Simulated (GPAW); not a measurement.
# Angle-resolved view of monolayer P, strain -1 %, part 2 of 2

How far below the vacuum do the levels of monolayer P, strain -1 % lie, and where along the normal do they sit?

GPAW 26.7.0; DFT, PBEsol, PAW datasets of GPAW, plane waves, scalar-relativistic.

So far: The starting structure; Relaxation.

### 3. Bands by layer

The main run: bands along the zone's path, the DOS and the planar potential.

run.py

```python
import json
import numpy as np
from ase import Atoms
from ase.parallel import paropen
from gpaw import GPAW, PW, FermiDirac, Mixer, MixerDif, setup_paths

setup_paths.insert(0, '.')
atoms = Atoms(['P', 'P', 'P', 'P'],
              cell=[[4.335507, 0.0, 0.0], [0.0, 3.283236, 0.0], [0.0, 0.0, 17.130768]],
              scaled_positions=[[0.421351, -0.0, 0.562127], [0.078649, 0.5, 0.562127], [0.921351, 0.5, 0.437873], [0.578649, 0.0, 0.437873]],
              pbc=(True, True, True))
params = dict(mode=PW(420),
              xc='PBEsol',
              kpts={'size': (6, 8, 1), 'gamma': True},
              occupations=FermiDirac(0.02),
              nbands=-8,
              maxiter=200,
              txt='gs.txt',
              mixer=Mixer(0.05, 8, 80))
atoms.calc = calc = GPAW(**params)
atoms.get_potential_energy()
ef = calc.get_fermi_level()
nk, ns = len(calc.get_ibz_k_points()), calc.get_number_of_spins()
out = dict(free=atoms.get_potential_energy(force_consistent=True), ef=ef, nel=calc.get_number_of_electrons(), cell=atoms.cell[:], frac=atoms.get_scaled_positions(wrap=False),
           eig=[[calc.get_eigenvalues(k, s) for k in range(nk)] for s in range(ns)], forces=atoms.get_forces(apply_constraint=False))
out['v'] = calc.get_electrostatic_potential().mean(axis=(0, 1))
out['site_potential'] = calc.get_atomic_electrostatic_potentials()
dos = calc.dos(shift_fermi_level=False)
e = ef + np.arange(-30, 12, 0.05)
out['e'], out['dos'] = e - ef, dos.raw_dos(e, width=0.12)
kpts = [[0.5, 0.0, 0.0], [0.45, 0.0, 0.0], [0.4, 0.0, 0.0], [0.35, 0.0, 0.0], ..., [0.5, 0.035714, 0.0]]  # list cut here
bands = calc.fixed_density(kpts=kpts, symmetry='off', txt='bands.txt', convergence={'bands': -2})
out['band_e'] = [[bands.get_eigenvalues(k, s) for k in range(len(kpts))] for s in range(ns)]
bands.write('bands.gpw', mode='all')
with paropen('out.json', 'w') as f:
    json.dump(out, f, default=lambda a: a.tolist())
```

On the command line:

```console
> gpaw-setup -f PBEsol P > setup.log
> OMP_NUM_THREADS=1 mpirun -n 2 gpaw python run.py > run.log
```

Numbers of over 12 decimals in the logs are rounded to 6 here.

The program printed:

```text
__  _  _
 | _ |_)|_||  |
 |__||  | ||/\| - 26.7.0

units:  Angstrom and eV
cores:  2
OpenMP: True

Versions:

Paths:
        _gpaw.cpython-312-x86_64-linux-gnu.so

Git-hashes:

OMP_NUM_THREADS: 1

Environment variables:
  GPAW_CPUPY:          False
  GPAW_DEBUG:          False
  GPAW_MPI_BACKEND:    cgpaw
  GPAW_MPI_OPTIONS:    None
  GPAW_NO_C_EXTENSION: False
  GPAW_NO_GPU_MPI:     False
  GPAW_TRACE:          False
  GPAW_USE_GPUS:       False

Input parameters:
  mode=PW(ecut=420.0),
  kpts=MonkhorstPack(size=(6, 8, 1), gamma=True),
  maxiter=200,
  mixer=Pulay(name='pulay', nmaxold=8, beta=0.05, weight=80, sigma=0.015, g_ss=None),
  nbands=-8,
  occupations=Occupations(name='fermi-dirac', width=0.02, fixmagmom=False),
  xc=XC(name='PBEsol')

Diagonalizing LCAO Hamiltonian
Converting LCAO to pw mode
   .----------.
  /|          |
 * |          |
 | |          |
 | |          |
 | |          |
 | |          |
 | |          |
 | |          |
 | |          |
 | P          |
 | |  P       |
 | |          |
 | |        P |
 | |   P      |
 | |          |
 | |          |
 | |          |
 | |          |
 | |          |
 | |          |
 | .----------.
 |/          /
 *----------*

Atoms  # Å, Bohr magnetons
|   | symbol |        x |        y |        z |    initial magnetic moments |
|---|--------|----------|----------|----------|-----------------------------|
| 0 |      P | 1.826770 | 0.000000 | 9.629667 | ( 0.0000,  0.0000,  0.0000) |
| 1 |      P | 0.340983 | 1.641618 | 9.629667 | ( 0.0000,  0.0000,  0.0000) |
| 2 |      P | 3.994524 | 1.641618 | 7.501101 | ( 0.0000,  0.0000,  0.0000) |
| 3 |      P | 2.508737 | 0.000000 | 7.501101 | ( 0.0000,  0.0000,  0.0000) |

Unit cell  # Å
| periodic |        x |        y |         z |   lengths |    angles |
|----------|----------|----------|-----------|-----------|-----------|
|      yes | 4.335507 | 0.000000 |  0.000000 |  4.335507 | 90.000000 |
|      yes | 0.000000 | 3.283236 |  0.000000 |  3.283236 | 90.000000 |
|      yes | 0.000000 | 0.000000 | 17.130768 | 17.130768 | 90.000000 |

Number of symmetries: 4
Symmetry operations  # r_c * U_cc + t_c -> r_c
|   | kind |            matrix            |
|---|------|------------------------------|
| 0 |  E   |  1, 0, 0,  0, 1, 0,  0, 0, 1 |
| 1 |  σ   |  1, 0, 0,  0,-1, 0,  0, 0, 1 |
| 2 |  C2  | -1, 0, 0,  0, 1, 0,  0, 0,-1 |
| 3 |  i   | -1, 0, 0,  0,-1, 0,  0, 0,-1 |

BZ-sampling:
  Number of BZ points: 48
  Number of IBZ points: 20

  Monkhorst-Pack size: [6, 8, 1]
  Monkhorst-Pack shift: [0.083333, 0.0625, 0.0]

K-points  # in reciprocal-cell coordinates
|     |                                coordinates |     weight |
|-----|--------------------------------------------|------------|
|   0 | (  0.00000000,   0.00000000,   0.00000000) | 0.02083333 |
|   1 | (  0.00000000,   0.12500000,   0.00000000) | 0.04166667 |
|   2 | (  0.00000000,   0.25000000,   0.00000000) | 0.04166667 |
|   3 | (  0.00000000,   0.37500000,   0.00000000) | 0.04166667 |
|   4 | (  0.00000000,   0.50000000,   0.00000000) | 0.02083333 |
|   5 | (  0.16666667,   0.00000000,   0.00000000) | 0.04166667 |
|   6 | (  0.16666667,   0.12500000,   0.00000000) | 0.08333333 |
|   7 | (  0.16666667,   0.25000000,   0.00000000) | 0.08333333 |
|   8 | (  0.16666667,   0.37500000,   0.00000000) | 0.08333333 |
|   9 | (  0.16666667,   0.50000000,   0.00000000) | 0.04166667 |
| ... |                                            |            |
|  19 | (  0.50000000,   0.50000000,   0.00000000) | 0.02083333 |

Plane wave coefficients: 4814
Cutoff: 420.0 eV

Spin-components: 1 (collinear spins)
Bands:           18
Projectors:      20
Spin-degeneracy: 2
Datatype:        complex128

  Storage: CPU
  Wave functions: 27_446_400 bytes (13_723_200 per core)
  Projectors: 27_446_400 bytes (13_723_200 per core)

Parallelization:
  kpt:    2
  domain: 1
  band:   1

Density:
  Valence electrons: 20.0
  Components: 1
  Grid points: [21 16 81]
  Charge: 0.0  # |e|

Potential:
  Grid points: [21 16 81]

species:
  P:
    name:    Phosphorus
    Z:       15.0
    valence: 5
    core:    10
    charge:  0.0  # [|e|]
    compensation charges:
      type: gauss
      rc: 0.30  # [Å]
      lmax: 2
    cutoffs:
      filter: 1.69  # [Å]
      core: 1.81  # [Å]
    projectors
    | kind |    occ | energy [eV] | rcut [Å] |
    |------|--------|-------------|----------|
    |   3s |  2.000 |     -13.916 |    0.953 |
    |   3p |  3.000 |      -5.479 |    0.953 |
    |    s |        |      13.296 |    0.953 |
    |    p |        |      21.732 |    0.953 |
    |    d |        |       0.000 |    0.953 |

    Using partial waves for P as LCAO basis

Reference energy: -37147.566971  # eV

eigensolver:
  PPCG
  Converge bands: occupied
  niter=2

density mixing:
  Pulay-Mixer
  Linear mixing parameters: 0.05
  Old densities: 8
  Fourier metric: weight=80, sigma=0.015

occupation numbers:
  Fermi-Dirac:
    width: 0.0200  # eV

poisson solver:
  ecut: 3360.0  # eV

xc functional:
  name: PBEsol with 2 nearest neighbor stencil

Initialization done in: 1.942 s

convergence criteria:
- Maximum [total energy] change in last 3 cyles: 0.0005 eV / valence electron
- Maximum integral of absolute [dens]ity change: 0.0001 electrons / valence electron
- Maximum integral of absolute [eigenst]ate change: 4e-08 eV^2 / valence electron
maximum number of iterations: 200

SCF iterations
|iter     |     time |      energy | eigst |  dens |
|---------|----------|-------------|-------|-------|
|iter:   1|          |  -22.792855 | +0.21 |       |
|iter:   2|          |  -22.836281 | -1.35 | -1.00 |
|iter:   3|          |  -22.690963 | -2.33 | -1.04 |
|iter:   4|          |  -22.682248 | -2.81 | -1.43 |
|iter:   5|          |  -22.678375 | -3.02 | -1.80 |
|iter:   6|          |  -22.677540c| -3.91 | -2.11 |
|iter:   7|          |  -22.676762c| -3.98 | -2.33 |
|iter:   8|          |  -22.676779c| -5.23 | -2.84 |
|iter:   9|          |  -22.676746c| -5.19 | -2.82 |
|iter:  10|          |  -22.676702c| -5.33 | -3.10 |
|iter:  11|          |  -22.676701c| -6.46 | -3.63 |
|iter:  12|          |  -22.676701c| -7.13 | -4.06c|
|iter:  13|          |  -22.676701c| -7.64c| -4.49c|

Converged in 13 steps
SCF loop duration: 17.550 s (1.350 s/step)
Energy contributions relative to reference atoms: (reference = -37147.566971)

Energy contributions:
  Kinetic:          25.525611
  Coulomb:         -24.238560
  Zero:             -0.090125
  External:          0.000000
  Xc:              -23.873627
  Entropy:          -0.000000
  Spinorbit:         0.000000
  ----------------------------
  Free energy:     -22.676701
  Extrapolated:    -22.676701

dipole moment: (0.000006, -17.799298, 0.000024)  # |e|*Ang

Fermi level: -1.143
Eigenvalues  # (at kpt = [0.000, 0.000, 0.000])
| band index |      eig [eV] | occ [0-2] |
|------------|---------------|-----------|
|          0 |       -16.817 |     2.000 |
|        ... |               |           |
|          2 |       -10.394 |     2.000 |
|          3 |        -7.384 |     2.000 |
|          4 |        -6.356 |     2.000 |
|          5 |        -5.844 |     2.000 |
|          6 |        -5.012 |     2.000 |
|          7 |        -3.500 |     2.000 |
|          8 |        -3.227 |     2.000 |
|          9 |        -1.428 |     2.000 |
|         10 |        -0.862 |     0.000 |
|         11 |        -0.008 |     0.000 |
|         12 |         1.269 |     0.000 |
|         13 |         2.118 |     0.000 |
|         14 |         2.914 |     0.000 |
|         15 |         2.961 |     0.000 |
|         16 |         4.056 |     0.000 |
|         17 |         4.581 |     0.000 |

Gap: 0.566 eV
Transition (v -> c):
  (s=0, k=0, n=9, [0.00, 0.00, 0.00]) -> (s=0, k=0, n=10, [0.00, 0.00, 0.00])
No difference between direct/indirect transitions

Forces  # eV/Ang
|        x |       y |        z |
|----------|---------|----------|
|  0.01730 | 0.00000 |  0.01745 |  # P    0
| -0.01729 | 0.00000 |  0.01744 |  # P    1
|  0.01729 | 0.00000 | -0.01744 |  # P    2
| -0.01730 | 0.00000 | -0.01745 |  # P    3

Force computation time: 0.170  # s
```

It took 61 s on 2 MPI ranks of Intel Xeon at 2.80GHz (Skylake/Cascade Lake), shared host.

Numbers from this step:

```yaml
free_energy: -22.68 eV
fermi_energy: -1.143 eV
gap_on_the_k_mesh: 0.5661 eV
ionisation_potential_upper_face: 4.848 eV
upper_vacuum_level_less_the_lowest_empty_level_kohn_sham_affinity: 4.282 eV
ionisation_potential_lower_face: 4.848 eV
```

A(k,E), total over k along the path and E. Zero: valence-band maximum.

Ten even steps from '0' (0.0 eV⁻¹) to '9' (5.1 eV⁻¹), each cell a mean:
```
753331141022203565340001323677
022013313003241033311145456620
523420012101432230455520000155
245531120212433502200000000001
000133200151157644000000000000
000002333202310120000000000000
000000221000000000000000000000
022102112320000000000000000000
400230000012000000000000001665
200230000000210002334420034001
022335422233232364332246630000
244101242000235400000000000001
653000002223335500000000022126
513421000010131161000001544696
121222220001200005200004000310
002342232121000000430041000300
000014347510235630044410003000
000000100455431136558800022000
000000223331000000110152340000
000012110010000000000014400000
000110000001000000000000000000
000200000001000000000000000000
```
Columns: k along the path (Å⁻¹) from 0 to 3.36; rows upwards: E (eV) from -7.42 to 3.40.

A(k,E), top over k along the path and E. Zero: valence-band maximum.

Ten even steps from '_' (0.00 eV⁻¹) to '@' (0.85 eV⁻¹), each cell a mean:
```
++--......____::____......__++%%%%++--::______..--::--@@##++
__::::____..::__..____::..==..__------::....**##======--..__
==::--::..____________..==--....::__--**####--__________==++
..--++++::......______--==::::--__....____________________..
______..==::..____::++..__--++==::::________________________
__________======++--__......____..__________________________
____________----::__________________________________________
__..::..__--::::--==--______________________________________
::____::--..________..--..__________________________..==----
..____----____________..--..______::==++****--..__----______
__..----::--::::::::--::::==::--##**++==----**%%##--________
__::--____..::--::______..--**++____________________________
--==..__________......::::::----__________________::::....::
**......__________________..__..==..____________++++**%%@@%%
..--......__..________....________==..________--______....__
____------::::::..__....____________--::____--..______..____
________..::::::==::____..::::::..____----::..______..______
__________________::----::..____..::::--++++________..______
____________::------::________________..__..--....::________
________..::....____..________________________::::__________
______....____________..____________________________________
______..____________________________________________________
```
Columns: k along the path (Å⁻¹) from 0 to 3.36; rows upwards: E (eV) from -7.42 to 3.40.

A(k,E), middle over k along the path and E. Zero: valence-band maximum.

Ten even steps from '0' (0.00 eV⁻¹) to '9' (1.18 eV⁻¹), each cell a mean:
```
542332151021102334450001322345
012012214003120032321146467610
312420012102221120566620000133
134431120211432303300000000000
000022200151146555000000000000
000001212103210120000000000000
000000221000000000000000000000
132002212220000000000000000000
500120000012000000000000001677
310210000000210001223310023002
032212110112232353221134420000
134100111000135400000000000001
564000001111125500000000022125
514521000000131151000001544696
121222320002300004200004000310
002241112132000000320041000300
000014346610358940034410004000
000000110377642158658700022000
000001334421000000120152240000
000023110000000000000004300000
000110000000000000000000000000
000100000000000000000000000000
```
Columns: k along the path (Å⁻¹) from 0 to 3.36; rows upwards: E (eV) from -7.42 to 3.40.

Peaks of A(k,E) at the labelled points: for each region the eleven nearest the zero at most, each over 6 % of that point's highest, and the highest may be left out; weight and spread sum the levels within three half widths or 0.3 eV, so near peaks share levels. Peaks of the spectral function, the first 40 of 69 rows:

| point | weight on | E (eV) | A (1/eV) | weight near the peak | rms spread of levels (eV) |
| --- | --- | --- | --- | --- | --- |
| X | total | -3.28 | 8.08 | 2 | 0 |
| X | total | -2.62 | 7.985 | 2 | 0 |
| X | total | -0.94 | 7.99 | 2 | 0 |
| X | total | 2.04 | 8.018 | 2 | 0 |
| X | total | 3.32 | 8.894 | 4 | 0.113 |
| X | top | -3.28 | 1.864 | 0.467 | 0 |
| X | top | -2.62 | 0.502 | 0.12 | 0 |
| X | top | -0.94 | 0.727 | 0.182 | 0 |
| X | top | 2.04 | 1.187 | 0.296 | 0 |
| X | top | 3.32 | 0.862 | 0.632 | 0.098 |
| X | middle | -3.28 | 1.874 | 0.464 | 0 |
| X | middle | -2.62 | 1.666 | 0.416 | 0 |
| X | middle | -0.94 | 2.566 | 0.644 | 0 |
| X | middle | 2.04 | 1.113 | 0.277 | 0 |
| X | middle | 3.32 | 1.595 | 0.641 | 0.111 |
| Γ | total | -4.94 | 4.091 | 1 | 0 |
| Γ | total | -4.42 | 4.133 | 1 | 0 |
| Γ | total | -3.58 | 4.009 | 1 | 0 |
| Γ | total | -2.08 | 4.316 | 2 | 0.137 |
| Γ | total | -1.8 | 4.312 | 2 | 0.137 |
| Γ | total | 0 | 4.084 | 1 | 0 |
| Γ | total | 0.56 | 4.115 | 1 | 0 |
| Γ | total | 1.42 | 4.046 | 1 | 0 |
| Γ | total | 2.7 | 4.021 | 1 | 0 |
| Γ | top | -4.94 | 0.387 | 0.093 | 0 |
| Γ | top | -4.42 | 0.605 | 0.148 | 0 |
| Γ | top | -3.58 | 0.212 | 0.051 | 0 |
| Γ | top | -2.08 | 0.695 | 0.251 | 0.129 |
| Γ | top | -1.8 | 0.389 | 0.251 | 0.129 |
| Γ | top | 0 | 0.896 | 0.22 | 0 |
| Γ | top | 0.56 | 1.047 | 0.257 | 0 |
| Γ | top | 1.42 | 0.441 | 0.107 | 0 |
| Γ | top | 2.7 | 0.415 | 0.102 | 0 |
| Γ | middle | -4.94 | 1.227 | 0.306 | 0 |
| Γ | middle | -4.42 | 0.292 | 0.062 | 0 |
| Γ | middle | -3.58 | 1.026 | 0.258 | 0 |
| Γ | middle | -2.08 | 0.376 | 0.191 | 0.136 |
| Γ | middle | -1.8 | 0.457 | 0.191 | 0.136 |
| Γ | middle | 0 | 1.016 | 0.252 | 0 |
| Γ | middle | 0.56 | 0.583 | 0.139 | 0 |

From the valence-band maximum. Table of planar mean, electrostatic potential by z:

| z (Å) | planar mean, electrostatic potential (eV) |
| --- | --- |
| 0.0 | 4.85 |
| 0.5 | 4.85 |
| 1.0 | 4.85 |
| 1.5 | 4.85 |
| 2.0 | 4.85 |
| 2.5 | 4.85 |
| 3.0 | 4.85 |
| 3.5 | 4.85 |
| 4.0 | 4.85 |
| 4.5 | 4.84 |
| 5.0 | 4.82 |
| 5.5 | 4.70 |
| 6.0 | 4.17 |
| 6.5 | 1.74 |
| 7.0 | -7.49 |
| 7.5 | -20.9 |
| 8.0 | -8.42 |
| 8.5 | -0.567 |
| 9.0 | -5.05 |
| 9.5 | -19.5 |
| 10.0 | -11.8 |
| 10.5 | 0.306 |
| 11.0 | 3.84 |
| 11.5 | 4.63 |
| 12.0 | 4.80 |
| 12.5 | 4.84 |
| 13.0 | 4.85 |
| 13.5 | 4.85 |
| 14.0 | 4.85 |
| 14.5 | 4.85 |
| 15.0 | 4.85 |
| 15.5 | 4.85 |
| 16.0 | 4.85 |
| 16.5 | 4.85 |
| 17.0 | 4.85 |

The DOS has structure finer than the step of the table below, so its rows give means over 1 eV, whole bins alone (the curve runs from -16.6 to 4.58 eV). Peaks (eV: height): -5.1: 3.26, -3.4: 4.25, -2.1: 3.40, -1.7: 3.63, 2.5: 4.47, 3.0: 4.28, 4.5: 4.62.

Table of DOS by E, zero at the valence-band maximum; means over each step:

| E (eV) | DOS (states/eV/cell) |
| --- | --- |
| -16 | 0.00699 |
| -15 | 0.730 |
| -14 | 0.782 |
| -13 | 1.23 |
| -12 | 1.03 |
| -11 | 0.402 |
| -10 | 0.958 |
| -9 | 1.45 |
| -8 | 0.739 |
| -7 | 0.306 |
| -6 | 1.43 |
| -5 | 2.20 |
| -4 | 1.85 |
| -3 | 2.35 |
| -2 | 2.41 |
| -1 | 1.86 |
| 0 | 0.284 |
| 1 | 1.06 |
| 2 | 2.62 |
| 3 | 3.25 |
| 4 | 2.61 |

Electrostatic potential energy averaged over the atom's compensation charge by atom:

| atom | electrostatic potential energy averaged over the atom's compensation charge (eV) |
| --- | --- |
| P1 | -116 |
| P2 | -116 |
| P3 | -116 |
| P4 | -116 |

States with weight above 0.08 nearest the zero at X of the zone, within the window kept, -7.7 to 3.5 eV (levels that the program groups as degenerate share a row):

| E (eV) | weight, total | weight, top | weight, middle |
| --- | --- | --- | --- |
| -3.27 | 2.00 | 0.47 | 0.46 |
| -2.61 | 2.00 | 0.12 | 0.42 |
| -0.93 | 2.00 | 0.18 | 0.64 |
| 2.05 | 2.00 | 0.30 | 0.28 |
| 3.32 | 2.00 | 0.16 | 0.37 |

States with weight above 0.08 nearest the zero at Γ of the zone, within the window kept, -7.7 to 3.5 eV (levels that the program groups as degenerate share a row):

| E (eV) | weight, total | weight, top | weight, middle |
| --- | --- | --- | --- |
| -5.96 | 1.00 | 0.19 | 0.32 |
| -4.93 | 1.00 | 0.09 | 0.31 |
| -4.42 | 1.00 | 0.15 | 0.06 |
| -3.58 | 1.00 | 0.05 | 0.26 |
| -2.07 | 1.00 | 0.17 | 0.08 |
| -1.80 | 1.00 | 0.08 | 0.11 |
| 0.00 | 1.00 | 0.22 | 0.25 |
| 0.57 | 1.00 | 0.26 | 0.14 |
| 1.42 | 1.00 | 0.11 | 0.23 |
| 2.70 | 1.00 | 0.10 | 0.16 |

States with weight above 0.08 nearest the zero at Y of the zone, within the window kept, -7.7 to 3.5 eV (levels that the program groups as degenerate share a row):

| E (eV) | weight, total | weight, top | weight, middle |
| --- | --- | --- | --- |
| -4.81 | 2.00 | 0.15 | 0.71 |
| -2.79 | 2.00 | 0.20 | 0.43 |
| -2.12 | 2.00 | 0.42 | 0.47 |
| 1.22 | 2.00 | 0.23 | 0.38 |
| 1.71 | 2.00 | 0.23 | 0.32 |
| 3.40 | 2.00 | 0.49 | 0.28 |

States with weight above 0.08 nearest the zero at S of the zone, within the window kept, -7.7 to 3.5 eV (levels that the program groups as degenerate share a row):

| E (eV) | weight, total | weight, top | weight, middle |
| --- | --- | --- | --- |
| -5.16 | 2.00 | 0.21 | 0.45 |
| -5.12 | 2.00 | 0.23 | 0.40 |
| -1.45 | 2.00 | 0.48 | 0.33 |
| 2.32 | 2.00 | 0.46 | 0.51 |

The largest force component on a free atom is 0.017 eV/Å, so the atoms are at rest for these settings too.

### 4. What came out

| Item | Value |
| --- | --- |
| ionisation potential | 4.85 eV |
| electron affinity (Kohn–Sham) | 4.28 eV |

What this shows: The valence top of monolayer P, strain -1 % lies 4.85 eV below the vacuum and the lowest empty level 4.28 eV. The gap on the path is nearly direct (the least direct gap, at Γ, is within 0.03 eV). The strain counts from the parent's lattice, not from this functional's own. The affinity uses the Kohn–Sham gap, which is too small, so the true affinity is lower and the true ionisation potential usually higher.

[Logs are printed without paths, hosts, clocks, repeated set-up lines and the standing remarks that a program may print on its own settings, such as how far it seeks lower states.]

[Hosts, paths, dates, database ids (printed as entryN), source tags and the programs' standing remarks are cut or masked in the printed files.]

[Maps of the electrostatic potential energy from the unnamed code leave out the sawtooth potential of an applied field or a dipole correction, so their vacuum need not be flat; work functions include it.]
